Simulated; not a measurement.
**Monolayer SnO: surface electronic structure**

Wanted: the bands by layer, the work function or ionisation potential, and valence spectra of monolayer SnO.

Program: an electronic-structure code. Level of theory: DFT, PBE, plane-wave PAW, default files, scalar-relativistic, in the first sound run; inputs show where later runs differ. Results are calculated unless marked as measured.

## Step 1: Set-up

Symmetry: P4/nmm, No. 129, tetragonal system. The conventional cell has a = 3.799 Å, b = 3.799 Å, c = 4.841 Å, α = 90.00°, β = 90.00°, γ = 90.00°. Nearest to Sn lie 4 O at 2.22 Å. Nearest to O lie 4 Sn at 2.22 Å. Farther neighbours and most contacts between anions are not listed.

## Step 2: The crystal that the slab is cut from

The crystal itself, as given and without relaxation, is the reference for what the surface changes.

input.yaml

```yaml
crystal:
  lattice:
    - [3.7986, 0.0, 0.0]
    - [0.0, 3.7986, 0.0]
    - [0.0, 0.0, 4.8408]
  atoms:
    - { symbol: Sn, position: [0.0, 0.5, 0.7631] }
    - { symbol: Sn, position: [0.5, 0.0, 0.2369] }
    - { symbol: O, position: [0.5, 0.5, 0.0] }
    - { symbol: O, position: [0.0, 0.0, 0.0] }
kpoints:
  mp_grid: { grid: [8, 8, 6] }
scf:
  occupations: { method: fermi_dirac, width: 0.02 }
  n_extra_bands: 12
hamiltonian:
  xc: pbe
  pseudopotentials: { kind: paw }
output:
  forces: true
  stress: true
  efg: { contact_densities: true }
  dos:
    projected: true
    de: 0.05
    e_range: [-30, 12]
    nscf_kmesh: { grid: [10, 10, 8] }
```

Started as:

```sh
> dft run input.yaml --threads 2 --pin off --max-ram 4096MiB --backend cpu --events-out ev --progress --plain --runs-dir out
```

Numbers of over 12 decimals in the logs are rounded to 6 here.

What it wrote:

```text
scf.n_extra_bands = 12 over 20 filled bands (N_el = 40.0): the run solves 32 bands
Sn: output.efg is read without spin–orbit coupling, which moves field gradients at and beside such atoms by some per cent and up to a factor of two; PAW files take it under magnetization.noncollinear and magnetization.spin_orbit
Engine: dft, aarch64-unknown-linux-gnu
Pseudopotentials: kind: paw
Pseudopotential: Sn, paw, valence charge 14, recommended cutoff 420 eV (normal), Sn.paw
Pseudopotential: O, paw, valence charge 6, recommended cutoff 420 eV (normal), O.paw
Functional definition: PBE
  parameter kappa = 0.804
  parameter beta = 0.066725
  exchange = pbe_x(kappa = kappa, mu = beta*pi^2/3)
  correlation = pbe_c(beta = beta)
Crystal: 4 atoms, lattice volume = 69.850 Å³
Basis set: ecut = 420 eV, 1361 PW (Γ), exchange–correlation on 54×54×72 points (8 copies of the dense FFT grid, shifted against one another)
Bands: 32, of which v1, the nominal top of the filled ones, is band 20 counted from 1 (19 counted from 0)
Symmetry: 16 space group operations
Space group: P4/nmm (ITA 129), of the structure as read, at distance tolerance 4.1e-5 Å
k-points: 60 of 384
Non-local potential: Sn, projectors of the file, l = 0: 2, l = 1: 2, l = 2: 2, l = 3: 2
Non-local potential: O, projectors of the file, l = 0: 2, l = 1: 2, l = 2: 1
PAW form: soft (Blöchl's): semilocal exchange-correlation on the pseudo side does not see the compensation charge
PAW one-centre angular grid: Sn, 590 points (default); XC on 64 Gauss nodes
PAW one-centre angular grid: O, 110 points (default); XC on 64 Gauss nodes
Initial density: superposition of atomic densities (neutral atoms: chi_scale 0, normalization atom), corrected by the library's trained network
Initial wavefunctions: pseudopotential atomic-orbital guess
Functional: x = pbe(κ = 0.804, μ = 0.219515), c = pbe(β = 0.066725)
SCF iter   1: F=—  HF=-13183.346169 eV  |F-HF|=—  |Δ(HF+E_count)|=         —  Δρ=1.59e-3  dr2=1.11e-3  ethr=1.77e-3  ⟨swp⟩=6.3  Hψ=9336  notcnv=0  defer=82
preconditioner: auto → Resta (q_TF=auto, 2.486 Å⁻¹)  ε∞=2.5  [insulator: Δε(μ)=0.065 eV  Ē_g=22.623 eV  σ=0.020 eV  W_gap=0.67  n_scr=18 (ndim 8)  ℏωp=28.1 eV  f_vac=0.019  D(μ)=0.18/eV (n_scr^D=0)  ε∞_Penn≈2.5]
SCF iter   2: F=—  HF=-13183.345456 eV  |F-HF|=—  |Δ(HF+E_count)|=   7.12e-4  Δρ=9.47e-4  dr2=3.52e-4  ethr=2.79e-6  ⟨swp⟩=2.1  Hψ=4038  notcnv=0  defer=275
SCF iter   3: F=—  HF=-13183.345751 eV  |F-HF|=—  |Δ(HF+E_count)|=   2.95e-4  Δρ=3.20e-4  dr2=4.30e-5  ethr=8.79e-7  ⟨swp⟩=2.0  Hψ=3192  notcnv=0  defer=275
SCF iter   4: F=—  HF=-13183.345798 eV  |F-HF|=—  |Δ(HF+E_count)|=   4.64e-5  Δρ=9.86e-5  dr2=4.96e-6  ethr=1.08e-7  ⟨swp⟩=2.0  Hψ=2122  notcnv=0  defer=275
SCF iter   5: F=—  HF=-13183.345800 eV  |F-HF|=—  |Δ(HF+E_count)|=   2.37e-6  Δρ=2.66e-5  dr2=6.11e-7  ethr=1.24e-8  ⟨swp⟩=2.0  Hψ=2842  notcnv=0  defer=275
SCF iter   6: F=—  HF=-13183.345800 eV  |F-HF|=—  |Δ(HF+E_count)|=   2.10e-7  Δρ=2.59e-5  dr2=4.11e-7  ethr=2.50e-10  ⟨swp⟩=10.4  Hψ=10526  notcnv=0
SCF iter   7: F=-13183.345800 eV  HF=-13183.345800 eV  |F-HF|=4.13e-8  |Δ(HF+E_count)|=   9.17e-8  Δρ=8.85e-6  dr2=4.76e-8  ethr=2.50e-10  ⟨swp⟩=3.0  Hψ=5982  notcnv=0
SCF 1 converged in 7 iterations: F = -13183.345800 eV  dr2 = 4.76e-8
  greatest PAW one-centre occupation: 0.994 electrons in one spin orbital (limit 2), on the Sn atom at site 1 (counted from 0), in its partial waves of l = 2
NSCF: frozen V_eff on 105 k-points
SCF converged after 7 iterations
Free energy (F): -13183.345800 eV
Harris-Foulkes:  -13183.345800 eV  (|F-HF|=4.13e-8)
Internal energy: -13183.345520 eV  (E = F + TS)
E sigma→0 (E₀):  -13183.345660 eV
Entropy (-TS):   -0.000280 eV (-0.070 meV/atom)
Fermi energy:    10.115463 eV
--- Per-component energies (eV) ---
  E_band       = -183.033819
  E_kinetic    = 725.325032
  E_local      = -2674.873167  (includes V_loc(G=0)·N_el)
  E_nonlocal   = 32.265382
  E_hartree    = 1448.966409
  E_xc         = -913.298604
  E_vxc        = -381.112718  (∫ρ·V_xc dr)
  E_paw        = -8589.429784  (= ΣΔE_a)
  E_vpaw       = -782.578555  (= ΣTr[D̂ρ^β])
  E_aug_tail   = 0.004835  (compensation charges beyond the density's cutoff)
  E_ewald      = -3212.305623
  E_smearing   = -0.000280  (= −TS)
  E_closure    = -0.000000  (closes the sum)
  Σ components = -13183.345800   (vs F -13183.345800, Δ=0.00e0)
--- Forces (eV/Å), atoms counted from 1 ---
  atom   1  Sn     0.00000000     0.00000000    -0.50316116
  atom   2  Sn     0.00000000     0.00000000     0.50316116
  atom   3  O      0.00000000     0.00000000     0.00000000
  atom   4  O      0.00000000     0.00000000     0.00000000
  max |Σ_I F_I| component: 1.67e-16 eV/Å
--- Stress (GPa, compression-positive) ---
        5.202535       0.000000       0.000000
        0.000000       5.202535       0.000000
        0.000000       0.000000       4.024568
  P = ⅓ Tr σ = 4.8099 GPa (48.099 kbar)
--- PAW observables at the nuclei: V_zz in 10²¹ V/m², potentials from the cell's mean, atoms counted from 1 ---
  atom   1  Sn V_zz =   -17.620359   η = 0.0000   by run symmetry: allowed
            electrostatic potential = -8173.217589 V   contact ρ = 1236420.546461 e/Å³
  atom   2  Sn V_zz =   -17.620359   η = 0.0000   by run symmetry: allowed
            electrostatic potential = -8173.217589 V   contact ρ = 1236420.546461 e/Å³
  atom   3  O  V_zz =    +0.107644   η = 0.0000   by run symmetry: allowed
            electrostatic potential = -625.712378 V   contact ρ = 2159.088187 e/Å³
  atom   4  O  V_zz =    +0.107644   η = 0.0000   by run symmetry: allowed
            electrostatic potential = -625.712378 V   contact ρ = 2159.088187 e/Å³
--- Band table (eV; the first three rows and the last of 60) ---
  k-point 0: bands = [... 16 lower, 6.5220, 6.8244, 6.8244, 10.0833, 12.1975, 14.4224, 14.7629, 14.7629, ... 8 higher]
  k-point 1: bands = [... 16 lower, 6.5049, 6.8209, 6.8209, 9.8210, 11.9014, 14.0325, 14.0325, 14.4951, ... 8 higher]
  k-point 2: bands = [... 16 lower, 6.4718, 6.8122, 6.8122, 8.8744, 11.7412, 13.3026, 13.3026, 14.0747, ... 8 higher]
  k-point 59: bands = [... 16 lower, 7.3627, 7.3627, 7.4901, 7.4901, 12.3947, 12.3947, 14.1078, 14.1078, ... 8 higher]
```

Run time: 10 s. Hardware: 2 threads of Arm Neoverse V1, shared host; peak memory 0.44 GiB.

Numbers from this step:

* free energy: -13183.3458 eV
* energy at zero smearing: -13183.3457 eV
* Fermi energy: 10.12 eV
* gap by band count: 0.05624 eV
* symmetry operations: 16
* pressure: 4.810 GPa
* zero of energy: Fermi level
* share of occupied states in no projected shell: 0.0032 of the occupied states in the window
* DOS at the Fermi level: 0.0282 states/eV/cell

Simulated valence spectra by photon energy, shown to 13 eV, since a deeper line would dwarf them at some energies; the 100 % can be that line's tail at the edge; this run's widths, added to any smearing of the DOS itself: Gaussian 0.2 eV, Lorentzian 0.1 eV plus 0.08 an eV of depth. Table of intensity by binding energy, zero at the Fermi level; values in % of the maximum within 13 eV:

```tsv
binding energy (eV)	40.8 eV	1486.7 eV	5950 eV
-1.0	1.90	8.17	3.48
-0.5	2.38	9.16	4.30
0.0	4.99	14.7	10.7
0.5	11.2	29.1	27.4
1.0	15.7	41.0	40.2
1.5	25.2	63.4	65.3
2.0	39.6	88.5	90.8
2.5	60.7	95.5	91.0
3.0	95.5	72.3	49.1
3.5	92.8	64.2	37.4
4.0	89.5	63.0	34.4
4.5	83.1	60.0	31.6
5.0	76.8	63.2	36.7
5.5	90.4	80.3	51.2
6.0	81.8	83.1	56.3
6.5	57.3	73.8	53.6
7.0	36.6	68.7	55.9
7.5	31.5	70.1	61.5
8.0	37.2	84.4	80.0
8.5	40.9	93.6	91.7
9.0	30.5	74.5	68.6
9.5	14.0	45.0	32.0
10.0	7.83	35.1	18.6
10.5	5.75	33.4	14.5
11.0	4.89	34.2	13.2
11.5	4.54	36.3	12.9
12.0	4.44	39.4	13.3
12.5	4.53	43.3	14.1
```

Recipe: projected DOS times atomic cross section and asymmetry factor (unpolarised light, 45° from the beam), occupied states only, Fermi edge at 300 K, a Lorentzian width of 0.1 eV growing by 0.08 eV per eV of binding energy, and a resolution of 0.2 eV. Curves are cut 10 eV under the photon energy, above any shell that the free atom's threshold puts out of reach, or at the lower edge of the window: 23.6 eV at 40.8 eV, 23.6 eV at 1486.7 eV and 23.6 eV at 5950 eV. Matrix elements of the solid and inelastic losses aren't modelled, nor non-dipole terms, which matter above 3 keV.

How the area divides among the shells (%):

```tsv
shell	40.8 eV	1486.7 eV	5950 eV
Sn 5s	0.3	2.3	10.0
Sn 5p	0.6	1.4	4.2
Sn 4d	60.5	91.6	81.0
O 2s	2.8	3.8	4.5
O 2p	35.8	0.9	0.3
```

Cross sections used, in Mb an electron:

```tsv
shell	40.8 eV	1486.7 eV	5950 eV
Sn 5s	0.048	6.1e-4	4.4e-5
Sn 5p	0.081	3.7e-4	1.7e-5
Sn 4d	1.2	0.0037	5.0e-5
O 2s	0.40	9.4e-4	1.8e-5
O 2p	1.6	6.3e-5	3.1e-7
```

The DOS rests on a finite mesh, so a small value at the Fermi level is uncertain. At the Fermi level the DOS is 0.03 states/eV a cell, a small value.

## Step 3: Relaxation

System of this step: SnO. The cell holds 4 atoms: 2 Sn and 2 O. Its edges and angles: a = 3.799 Å, b = 3.799 Å, c = 17.294 Å, α = 90.0°, β = 90.0°, γ = 90.0°. It derives from SnO. How the cell was made: sheets cut from a layered crystal; 1 sheet. Regions: L1, 1 atom (1 Sn); L2, 2 atoms (2 O); L3, 1 atom (1 Sn). Vacuum lies along c.

The cut or typed positions aren't at rest, and spectra shift with geometry, so the relaxation comes first. A dispersion term is on.

input.yaml

```yaml
crystal:
  lattice:
    - [3.7986, 0.0, 0.0]
    - [0.0, 3.7986, 0.0]
    - [0.0, 0.0, 17.29357104]
  atoms:
    - { symbol: Sn, position: [0.5, 0.0, 0.566312823] }
    - { symbol: O, position: [0.5, 0.5, 0.5] }
    - { symbol: O, position: [0.0, 0.0, 0.5] }
    - { symbol: Sn, position: [0.0, 0.5, 0.433687177] }
kpoints:
  mp_grid: { grid: [6, 6, 1] }
scf:
  occupations: { method: fermi_dirac, width: 0.02 }
  n_extra_bands: 8
hamiltonian:
  xc: pbe
  pseudopotentials: { kind: paw }
  dispersion: d3bj
output:
  forces: true
  write_potential: true
  volumetric_format: []
relax:
  f_tol: 0.03
  max_steps: 45
  cell: { fix: [c, alpha, beta] }
```

What it wrote:

```text
[...]
Crystal: 4 atoms, lattice volume = 249.535 Å³
Basis set: ecut = 420 eV, 4881 PW (Γ), exchange–correlation on 54×54×240 points (8 copies of the dense FFT grid, shifted against one another)
Bands: 28, of which v1, the nominal top of the filled ones, is band 20 counted from 1 (19 counted from 0)
Symmetry: 16 space group operations
[...]
k-points: 10 of 36
[...]
SCF iter   1: F=—  HF=-13183.774944 eV  |F-HF|=—  |Δ(HF+E_count)|=         —  Δρ=1.86e-3  dr2=1.85e-2  ethr=1.77e-3  ⟨swp⟩=7.3  Hψ=1412  notcnv=0
[...]
SCF iter   7: F=-13183.776860 eV  HF=-13183.776860 eV  |F-HF|=3.40e-8  |Δ(HF+E_count)|=   4.57e-7  Δρ=1.03e-6  dr2=2.95e-9  ethr=2.50e-10  ⟨swp⟩=10.1  Hψ=1809  notcnv=0
SCF 1 converged in 7 iterations: F = -13183.776860 eV  dr2 = 2.95e-9
[...]
relax step   1: F+E_penalty+E_count = -13183.77685980 eV  Δ(F+E_penalty+E_count) = +0.000e0 eV  max|allowed force component| = 7.955e-1 eV/Å  Δτ_max = 0.0000 Å  P = +0.998 GPa  Ω = 249.535 Å³  fix = [c, alpha, beta]  reactions: c +1.169 GPa  (7 SCF iters, dr2 threshold 1.00e-7 eV, accepted)
Crystal: 4 atoms, lattice volume = 247.500 Å³
Basis set: ecut = 420 eV, 4817 PW (Γ), exchange–correlation on 54×54×240 points (8 copies of the dense FFT grid, shifted against one another)
[...]
iter 1 solved again at ethr=1.40e-4 eV; its pass at ethr=3.10e-3 eV (dr2=5.59e-2 eV) is discarded
[...]
SCF iter   7: F=-13183.787161 eV  HF=-13183.787161 eV  |F-HF|=1.40e-8  |Δ(HF+E_count)|=   3.43e-7  Δρ=3.08e-6  dr2=1.56e-8  ethr=1.00e-9  ⟨swp⟩=10.3  Hψ=1920  notcnv=0
SCF 2 converged in 7 iterations: F = -13183.787161 eV  dr2 = 1.56e-8
[...]
relax step   2: F+E_penalty+E_count = -13183.78716067 eV  Δ(F+E_penalty+E_count) = -1.030e-2 eV  max|allowed force component| = 6.104e-1 eV/Å  Δτ_max = 0.0802 Å  P = -0.310 GPa  Ω = 247.500 Å³  energy of the carried Pulay correction = +1.716e-3 eV  fix = [c, alpha, beta]  reactions: c -0.960 GPa  (7 SCF iters, dr2 threshold 4.00e-7 eV, accepted)
Crystal: 4 atoms, lattice volume = 250.867 Å³
Basis set: ecut = 420 eV, 4913 PW (Γ), exchange–correlation on 54×54×240 points (8 copies of the dense FFT grid, shifted against one another)
[...]
SCF iter   6: F=-13183.810750 eV  HF=-13183.810750 eV  |F-HF|=6.90e-8  |Δ(HF+E_count)|=   1.36e-6  Δρ=1.06e-5  dr2=2.99e-7  ethr=1.00e-9  ⟨swp⟩=8.7  Hψ=2096  notcnv=0
SCF 3 converged in 6 iterations: F = -13183.810750 eV  dr2 = 2.99e-7
relax step   3: F+E_penalty+E_count = -13183.81075024 eV  Δ(F+E_penalty+E_count) = -2.359e-2 eV  max|allowed force component| = 7.980e-3 eV/Å  Δτ_max = 0.0416 Å  P = +0.092 GPa  Ω = 250.867 Å³  energy of the carried Pulay correction = -1.115e-3 eV  fix = [c, alpha, beta]  reactions: c +0.009 GPa  (6 SCF iters, dr2 threshold 4.00e-7 eV, accepted)
[...]
relax step   4: F+E_penalty+E_count = -13183.81050685 eV  Δ(F+E_penalty+E_count) = +2.434e-4 eV  max|allowed force component| = 1.201e-2 eV/Å  Δτ_max = 0.0022 Å  P = +0.043 GPa  Ω = 251.706 Å³  energy of the carried Pulay correction = -1.815e-3 eV  fix = [c, alpha, beta]  reactions: c +0.012 GPa  (5 SCF iters, dr2 threshold 4.45e-8 eV, accepted)
[...]
relax step   5: F+E_penalty+E_count = -13183.81018464 eV  Δ(F+E_penalty+E_count) = +3.222e-4 eV  max|allowed force component| = 1.694e-4 eV/Å  Δτ_max = 0.0005 Å  P = -0.000 GPa  Ω = 252.198 Å³  energy of the carried Pulay correction = -2.225e-3 eV  fix = [c, alpha, beta]  reactions: c -0.007 GPa  (5 SCF iters, dr2 threshold 8.39e-9 eV, accepted)
[...]
SCF iter   6: F=-13183.812726 eV  HF=-13183.812726 eV  |F-HF|=1.49e-9  |Δ(HF+E_count)|=   5.88e-8  Δρ=6.02e-8  dr2=1.05e-11  ethr=1.00e-12  ⟨swp⟩=9.6  Hψ=1552  notcnv=0
SCF 6 converged in 6 iterations: F = -13183.812726 eV  dr2 = 1.05e-11
relax step   6: F+E_penalty+E_count = -13183.81272616 eV  Δ(F+E_penalty+E_count) = -2.542e-3 eV  max|allowed force component| = 6.957e-4 eV/Å  Δτ_max = 0.0000 Å  P = +0.010 GPa  Ω = 252.198 Å³  fix = [c, alpha, beta]  reactions: c -0.006 GPa  stress off target by 1.75e-2 GPa on what of the cell is left free  SCF on the basis re-selected at this cell (its energy is not comparable with the rows above)  (6 SCF iters)
basis re-selected at this cell: Δ(F+E_penalty+E_count) = -2.542e-3 eV, ΔP = +0.010 GPa vs the last step (what re-selecting the basis moved, of the pressure what is left beyond the Pulay correction that the steps carried, after the strain that the cell walked since its last selection, with what the two solves' SCF thresholds leave and, on support functions, any second-order correction that the steps lacked; it is no m [...]
WARN: The output density's exchange-correlation potential varies sharply where the density is thin. Do not read a vacuum level from v_tot or v_xc, or from such a field of the output density. On a cell that repeats whose density bears no net charge and no dipole along the vacuum's axis use v_es (v_loc + v_h of the components); under efield.dipole_correction with no amplitude use v_es + v_field, which holds any externa [...]
SCF converged after 6 iterations
Free energy (F): -13183.812726 eV
[...]
Internal energy: -13183.812726 eV  (E = F + TS)
E sigma→0 (E₀):  -13183.812726 eV
Fermi energy:    0.103160 eV
[...]
--- Forces (eV/Å), atoms counted from 1 ---
  atom   1  Sn     0.00000000     0.00000000    -0.00069574
  atom   2  O      0.00000000     0.00000000     0.00000000
  atom   3  O      0.00000000     0.00000000    -0.00000000
  atom   4  Sn     0.00000000     0.00000000     0.00069574
  max |Σ_I F_I| component: 5.55e-17 eV/Å
--- Stress (GPa, compression-positive) ---
        0.017513       0.000000       0.000000
        0.000000       0.017513       0.000000
        0.000000       0.000000      -0.005624
  P = ⅓ Tr σ = 0.0098 GPa (0.098 kbar)
--- Band table (eV; the first three rows and the last of 10) ---
  k-point 0: bands = [... 16 lower, -3.5099, -3.0980, -3.0980, -1.5021, 1.6764, 1.7683, 3.7865, 3.9571, ... 4 higher]
  k-point 1: bands = [... 16 lower, -3.7853, -3.3370, -3.0449, -1.4704, 2.2763, 2.2794, 3.1826, 4.1388, ... 4 higher]
  k-point 2: bands = [... 16 lower, -4.3307, -3.9533, -2.6937, -1.5164, 2.0979, 2.3991, 3.4831, 3.8789, ... 4 higher]
  k-point 9: bands = [... 16 lower, -2.4532, -2.4532, -2.1247, -2.1247, 1.6730, 1.6730, 3.7817, 3.7817, ... 4 higher]
--- Relaxed structure (5 steps of the walk, 5 accepted, 1 SCFs on fresh bases) ---
  F+E_penalty+E_count = -13183.81272616 eV   max|allowed force component| = 6.957e-4 eV/Å   (the final SCF, on the basis selected at the relaxed cell)
  cell:  # Å, volume = 252.1983 Å³
    - [3.818816, 0, 0.0]
    - [0, 3.818816, 0.0]
    - [0.0, 0.0, 17.29357104]
  atoms:
    - { symbol: Sn, position: [0.5, 0, 0.568387] }
    - { symbol: O, position: [0.5, 0.5, 0.5] }
    - { symbol: O, position: [0, 0, 0.5] }
    - { symbol: Sn, position: [0, 0.5, 0.431613] }
```

It took 12 s on 2 threads; peak memory 0.49 GiB.

The steps of the relaxation:

```tsv
step	energy less that of the first step (eV)	largest force component (eV/Å)	pressure (GPa)	volume (Å³)
1	0.0000	0.7955	1.00	249.54
2	-0.0103	0.6104	-0.31	247.50
3	-0.0339	0.0080	0.09	250.87
4	-0.0336	0.0120	0.04	251.71
5	-0.0333	0.0002	0.00	252.20
6*	-0.0359	0.0007	0.01	252.20
```

Relaxation steps marked * repeat the geometry before them on a plane-wave basis chosen anew for their cell, so energy and pressure can jump there.

Forces are held to the 16 operations that the run works with; a distortion that breaks them can't arise in this run.

```tsv
cell as run	before	after	change
a (Å)	3.799	3.819	+0.5 %
b (Å)	3.799	3.819	+0.5 %
```

The atoms that moved most (Å, along periodic axes as changes of fractional coordinates times the final cell, across vacuum about the mean position):

```tsv
atom	dx	dy	dz	length
Sn1	0.000	0.000	0.036	0.036
Sn4	0.000	0.000	-0.036	0.036
```

Final coordinates:

```xyz
4
Lattice="3.8188 0.0000 0.0000 0.0000 3.8188 0.0000 0.0000 0.0000 17.2936" Properties=species:S:1:pos:R:3
Sn    1.9094    0.0000    9.8294
O     1.9094    1.9094    8.6468
O     0.0000    0.0000    8.6468
Sn    0.0000    1.9094    7.4641
```

Numbers from this step:

```yaml
free_energy: -13183.8127 eV
fermi_energy: 0.1032 eV
pressure: 0.009801 GPa
gap_on_the_k_mesh: 3.113 eV
ionisation_potential_upper_face: 5.407 eV
upper_vacuum_level_less_the_lowest_empty_level_kohn_sham_affinity: 2.294 eV
ionisation_potential_lower_face: 5.407 eV
```

The relaxation ends with a largest force component of 7.0e-4 eV/Å.

[end of part 1 of 3]

[Logs are printed without paths, hosts, clocks, repeated set-up lines and the standing remarks that a program may print on its own settings, such as how far it seeks lower states.]

[Hosts, paths, dates, database ids (printed as entryN), source tags and the programs' standing remarks are cut or masked in the printed files.]

[Maps of the electrostatic potential energy from the program leave out the sawtooth potential of an applied field or a dipole correction, so their vacuum need not be flat; work functions include it.]
